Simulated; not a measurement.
# The self-interstitial S_i (6-fold void) in ZnS (F-43m) at charge +1, part 2 of 2

Aim: the structure, spin and electronic states of S_i (6-fold void) in ZnS (F-43m) with charge +1. The model is a cell of 54 host atoms with 1 S put in.

Plane-wave PAW DFT, r2SCAN; relaxation and single points of a defect supercell at fixed charge in a uniform background.

So far. Step 2 (Relaxing the atoms, r2SCAN): Among the atoms that came to bonding distance: S42–S55 2.02 Å (from 2.23).

## Step 3: Single point on the relaxed structure

Level of this step: plane-wave PAW DFT, r2SCAN; single point of a charged defect supercell on the structure relaxed with r2SCAN; PAW set soft_1.

The relaxed structure is kept and the sampling changed to a 2×2×2 shifted mesh. This run also reports how far each state near the gap is spread, and the spin density at the nuclei.

The sampling is now a 2×2×2 shifted mesh.

qp1_M1.point/input.yaml

```yaml
crystal:
  checkpoint: "../qp1_M1.relax.run"
  host: checkpoint
total_charge: 1
basis:
  ecutwfc: 500
  xc_grid: 2
hamiltonian:
  xc: r2scan
  pseudopotentials: { kind: paw, paw: { folder: soft_1 } }
kpoints:
  mp_grid: { grid: [2, 2, 2], shift: [0.5, 0.5, 0.5] }
magnetization:
  spin_polarized: true
  initial_magnetization: 1
  spin_locking: { lock_magnetization: hard }
scf:
  occupations: { method: fermi_dirac, width: 0.01 }
  max_iter: 60
output:
  forces: true
  eigenvalues: true
  charged_corrections:
    epsilon: 6.09
    static_epsilon: 9.21
    defect_position: [0.125, 0.291667, 0.791667]
  eigenstates: { localisation: true }
  populations: true
  efg: {}
checkpoint:
  read: "../qp1_M1.relax.run"
  write: "../qp1_M1.point.run"
  compress: false
  write_wavefunctions: false
  write_every: 100000
```

Command:

```sh
$ dft run input.yaml --threads 8 --pin off --max-ram 15073MiB --backend cpu --events-out ev --progress --plain --runs-dir out
```

Numbers of over 12 decimals in the logs are rounded to 6 here.

What it wrote:

```text
[...]
crystal.checkpoint: the structure is that of <dir>, a `relax` run, at its step 14: its result, under r2scan at a charge of 1 e; 55 atoms read, 0 with a starting moment; crystal.structure_sha256 for this input is
[...]
Crystal: 55 atoms, lattice volume = 1057.178 Å³
Basis set: ecut = 500 eV, 26813 PW (Γ), exchange–correlation on 180×180×180 points (8 copies of the dense FFT grid, shifted against one another)
Bands: 301, of which v1, the nominal top of the filled ones, is band 246 counted from 1 (245 counted from 0)
Symmetry: 1 space group operations
[...]
k-points: 4 of 8 (time reversal used)
[...]
Stability of the state it starts from, as read at its close in the collinear treatment: not read, because the mixer in use, unlike msr1, does not test its closes by its own steps (another_mixer); its run was given moments
Starting moments: Σ|m| = 1 μB on 55 of 55 sites; this step starts from the density that it was given
[...]
SCF iter  14: F=-115212.471551 eV  HF=-115212.471551 eV  |F-HF|=2.18e-9  |Δ(HF+E_count)|=   9.66e-9  Δρ=5.13e-7 (↑4.74e-7 ↓5.13e-7)  dr2=7.66e-9  dr2_τ=9.16e-11  dr2_m=1.94e-10  M=1.000 μB ∫|m|=1.151 μB  ethr=3.27e-12  ⟨swp⟩=3.5  Hψ=6372  notcnv=0
SCF 1 converged in 14 iterations: F = -115212.471551 eV  dr2 = 7.66e-9
[...]
this state was not tested for a lower state beside it, because the mixer in use, unlike msr1, does not test its closes by its own steps (another_mixer; see scf.mixing.algorithm and scf.lower_state_search)
SCF converged after 14 iterations
Magnetization: 1.0000 μB (246.0000 up, 245.0000 down)
Absolute magnetization: 1.1536 μB (∫|ρ↑−ρ↓|, with the PAW one-centre terms)
[...]
Per-site moments (μB) at R_I (Å): [(0.00821326, 0.939008), (0.000544959, 0.952475), (8.374300326048012e-5, 0.956887), [... 52 left out ...]
Free energy (F): -115212.471551 eV
[...]
Internal energy: -115212.471551 eV  (E = F + TS)
E sigma→0 (E₀):  -115212.471551 eV
Entropy (-TS):   -0.000000 eV (-0.000 meV/atom)
Fermi energy:    6.074996 (↑ 7.373376, ↓ 6.074996) eV
[...]
--- Forces (eV/Å), atoms counted from 1 ---
  atom   1  Zn    -0.01492291     0.04212463     0.01084480
  atom   2  S     -0.01399298    -0.00098876    -0.01670733
  [... 1 atom left out ...]
  atom   4  S     -0.11643901    -0.05275009     0.02953186
  [... 1 atom left out ...]
  atom   6  S     -0.00689351     0.01514776     0.00936881
  atom   7  Zn     0.01707570     0.10900275     0.02970094
  [... 3 atoms left out ...]
  atom  11  Zn    -0.03938256     0.05347172    -0.06318817
  [... 6 atoms left out ...]
  atom  18  S     -0.03934754    -0.01243907    -0.00616734
  [... 4 atoms left out ...]
  atom  23  Zn     0.02384220     0.00731073     0.04146588
  [... 5 atoms left out ...]
  atom  29  Zn     0.02185733     0.04087593     0.00328139
  [... 12 atoms left out ...]
  atom  42  S     -0.28346522    -0.01206944     0.11716701
  [... 5 atoms left out ...]
  atom  48  S     -0.01297824    -0.04509771    -0.00947052
  [... 6 atoms left out ...]
  atom  55  S      0.31095832    -0.04309569    -0.23410477
  max |Σ_I F_I| component: 1.09e-3 eV/Å
--- PAW observables at the nuclei: V_zz in 10²¹ V/m², potentials from the cell's mean, atoms counted from 1 ---
  [... 6 lines on atoms farther from the defect left out ...]
  atom   4  S  V_zz =    -1.991758   η = 0.9413   by run symmetry: allowed
            electrostatic potential = -1632.950230 V   contact ρ = 19866.405830 e/Å³   contact ρ_s (e/Å³): all electrons +0.058630, valence +0.052008
  [... 2 lines on atoms farther from the defect left out ...]
  atom   6  S  V_zz =    +1.700464   η = 0.1838   by run symmetry: allowed
[...]
atom   7  Zn V_zz =    +9.445731   η = 0.0503   by run symmetry: allowed
[...]
atom  11  Zn V_zz =    +5.805078   η = 0.4339   by run symmetry: allowed
[...]
atom  18  S  V_zz =    +1.747680   η = 0.4776   by run symmetry: allowed
[...]
atom  23  Zn V_zz =    -0.960850   η = 0.3614   by run symmetry: allowed
[...]
atom  29  Zn V_zz =    -1.111588   η = 0.4975   by run symmetry: allowed
[...]
atom  42  S  V_zz =   -16.420459   η = 0.9343   by run symmetry: allowed
[...]
atom  48  S  V_zz =    +1.457235   η = 0.3657   by run symmetry: allowed
[...]
atom  55  S  V_zz =   -20.843694   η = 0.7959   by run symmetry: allowed
[...]
--- Charged-cell corrections in eV (Makov–Payne, q = +1.000 e, ε = 6.090 of the electrons, 9.210 with the ions) ---
[...]
E_corr1          = +0.335193  (monopole, q²α_M/2εL)
  F Makov-Payne    = n/a  (the rows are of the electrons' constant alone; dft place-levels tells what screens the charge)
[...]
--- Band table (eV; the first three rows and the last of 8) ---
[...]
[... further k-points left out ...]
--- Löwdin populations: 55 sites ---
  site symbol       q [e]    m [muB]
     0     Zn     10.6742     0.0016
     1      S      7.1247     0.0011
  [... 1 atom left out ...]
     3      S      7.0758     0.0309
  [... 1 atom left out ...]
     5      S      7.0806     0.0540
     6     Zn     10.6723     0.0009
  [... 3 atoms left out ...]
    10     Zn     10.6657     0.0015
  [... 6 atoms left out ...]
    17      S      7.0933     0.0123
  [... 4 atoms left out ...]
    22     Zn     10.6697    -0.0002
  [... 5 atoms left out ...]
    28     Zn     10.6717    -0.0004
  [... 12 atoms left out ...]
    41      S      6.4000     0.3447
  [... 5 atoms left out ...]
    47      S      7.1122     0.0027
  [... 6 atoms left out ...]
    54      S      6.3350     0.4254
  spilling = 0.010637 (of n_electrons = 491.000000)
```

Wall time 5.8 min (8 threads of Arm Neoverse V1, shared host); peak memory 13 GiB.

The column dr2 measures how far the density is from self-consistency, as an energy; F and HF (Harris–Foulkes) agree once it is small.

Under r2SCAN at a 2×2×2 shifted mesh the largest force component on this structure is 0.31 eV/Å, so it isn't at rest in these settings.

From eigenstates.tsv, first k-point; energies on the run's zero. The participation number counts the atoms that a state is spread over, of 55; bands count from 0.

```csv
spin,band,energy (eV),occupation,participation,largest share on,share
down,239,5.210,1.00,42.5,S8,0.04
down,240,5.240,1.00,40.5,S16,0.04
down,241,5.291,1.00,42.4,S8,0.04
down,242,5.576,1.00,12.3,S55,0.22
down,243,5.704,1.00,40.5,S2,0.04
down,244,5.718,1.00,37.1,S55,0.07
down,245,6.198,0.00,4.8,S55,0.33
down,246,8.913,0.00,52.1,Zn7,0.03
down,247,9.635,0.00,42.1,Zn7,0.07
down,248,9.687,0.00,37.2,Zn11,0.07
down,249,9.770,0.00,41.2,Zn7,0.06
up,240,5.224,1.00,41.6,S16,0.04
up,241,5.248,1.00,22.7,S55,0.14
up,242,5.309,1.00,23.9,S55,0.12
up,243,5.578,1.00,15.3,S55,0.15
up,244,5.695,1.00,40.1,S2,0.04
up,245,5.713,1.00,38.5,S55,0.06
up,246,8.904,0.00,51.9,Zn7,0.04
up,247,9.615,0.00,40.5,Zn7,0.06
up,248,9.666,0.00,36.1,S42,0.06
up,249,9.755,0.00,40.8,Zn7,0.07
up,250,9.808,0.00,32.3,S55,0.09
```

Under r2SCAN at the first k-point of a 2×2×2 shifted mesh, the highest filled state is spin down, spread over 37 of 55 atoms, and the lowest empty one, 0.48 eV above it, is spin down, spread over 5 of 55 atoms.

Valence electrons by atom (Löwdin), nearest atoms first, with the excess over far atoms of the same element, which can also hold differences between inequivalent host sites (the log counts sites from 0):

```csv
atom,distance from the centre (Å),electrons,excess
S55,1.13,6.335,-0.785
Zn29,2.31,10.672,0.002
S6,2.33,7.081,-0.039
Zn7,2.37,10.672,0.002
S4,2.37,7.076,-0.044
Zn11,2.54,10.666,-0.004
S42,2.94,6.400,-0.720
Zn23,3.50,10.670,0.000
```

The largest moments in the atoms' spheres: S55 0.21, S42 0.17, S6 0.04, S38 0.03, S4 0.02, S50 0.02 μB.

Contact couplings A = (2/3) μ0 ge μB gN μN ρs / (2S h), for each element's most abundant magnetic isotope:

```csv
atom,isotope,distance from the centre (Å),contact spin density (e/Å³),A (MHz)
S55,33S,1.13,0.550,28.0
S42,33S,2.94,0.532,27.1
Zn7,67Zn,2.37,-0.399,-16.6
S6,33S,2.33,0.276,14.0
S38,33S,4.43,0.240,12.2
Zn11,67Zn,2.54,-0.207,-8.6
Zn43,67Zn,4.71,-0.165,-6.8
Zn1,67Zn,3.78,-0.146,-6.0
S18,33S,3.50,0.107,5.5
S24,33S,5.82,0.0965,4.9
```

From the caveats of place-levels on the r2SCAN run of this state at a 2×2×2 shifted mesh, each cut to its opening words:

- charge +1 (1 μB): its displacements don't fall off away from the defect: farther atoms stand 0.027 Å off the host's places
- charge +1 (1 μB): flagged: stability check not made

## Step 4: What came out

```json
{"charge": "+1", "total moment": "1.00 μB, locked in the input", "energy gained in the first finished relaxation of this state as set up": "3.72 eV, from the start as set up", "largest displacement from the places given at the start": "1.12 Å", "neighbours of S55": "S 2.02, Zn 2.27, Zn 2.59, S 2.82, Zn 2.92, S 3.16 Å", "correction by place-levels, image charge and alignment (r2SCAN)": "0.37 eV", "highest filled state at the first k-point": "spin down, spread over 37 of 55 atoms", "lowest empty state at the first k-point": "0.48 eV above it, spin down, spread over 5 of 55 atoms"}
```

In words: At charge +1 the cell relaxes by 3.72 eV from its start (a figure that depends in part on that start) in its first finished relaxation; after the last one (r2SCAN) atoms stand up to 1.12 Å from the places given at the start; at the first k-point the highest filled state is spread over 37 of 55 atoms and the lowest empty one lies 0.48 eV above it. place-levels (r2SCAN) holds charge +1 at 1 μB, and puts (+1/0) at 0.28 eV above the valence top, with a gap of 2.70 eV. The energy fell by 3.725 eV from the randomly displaced start; against the sites as typed, S55 ends farthest off, by 1.12 Å, once the mean shift is taken out. S55 ends 1.13 Å from where it was put, so the defect's name tells the start alone. Against a neutral run at the same places, place-levels reads the difference in charge as narrow (0.99 Å where it is widest against the cell, wide from 1.62 Å); the carrier so read can be that of either run. Keep in mind: r2SCAN makes the gap too small and tends to spread out bound carriers; force components of up to 0.31 eV/Å remain in a run at the final settings.

[Logs are printed without paths, hosts, clocks, repeated set-up lines and the standing remarks that a program may print on its own settings, such as how far it seeks lower states.]

[Hosts, paths, dates, database ids (printed as entryN), source tags and the programs' standing remarks are cut or masked in the printed files.]

[A defect's name tells the site on which it was built; relaxed atoms can leave that site.]

[For some hosts the program warned that the k-mesh of the response run may be too coarse for force constants and the static dielectric constant; such warnings are not shown here.]
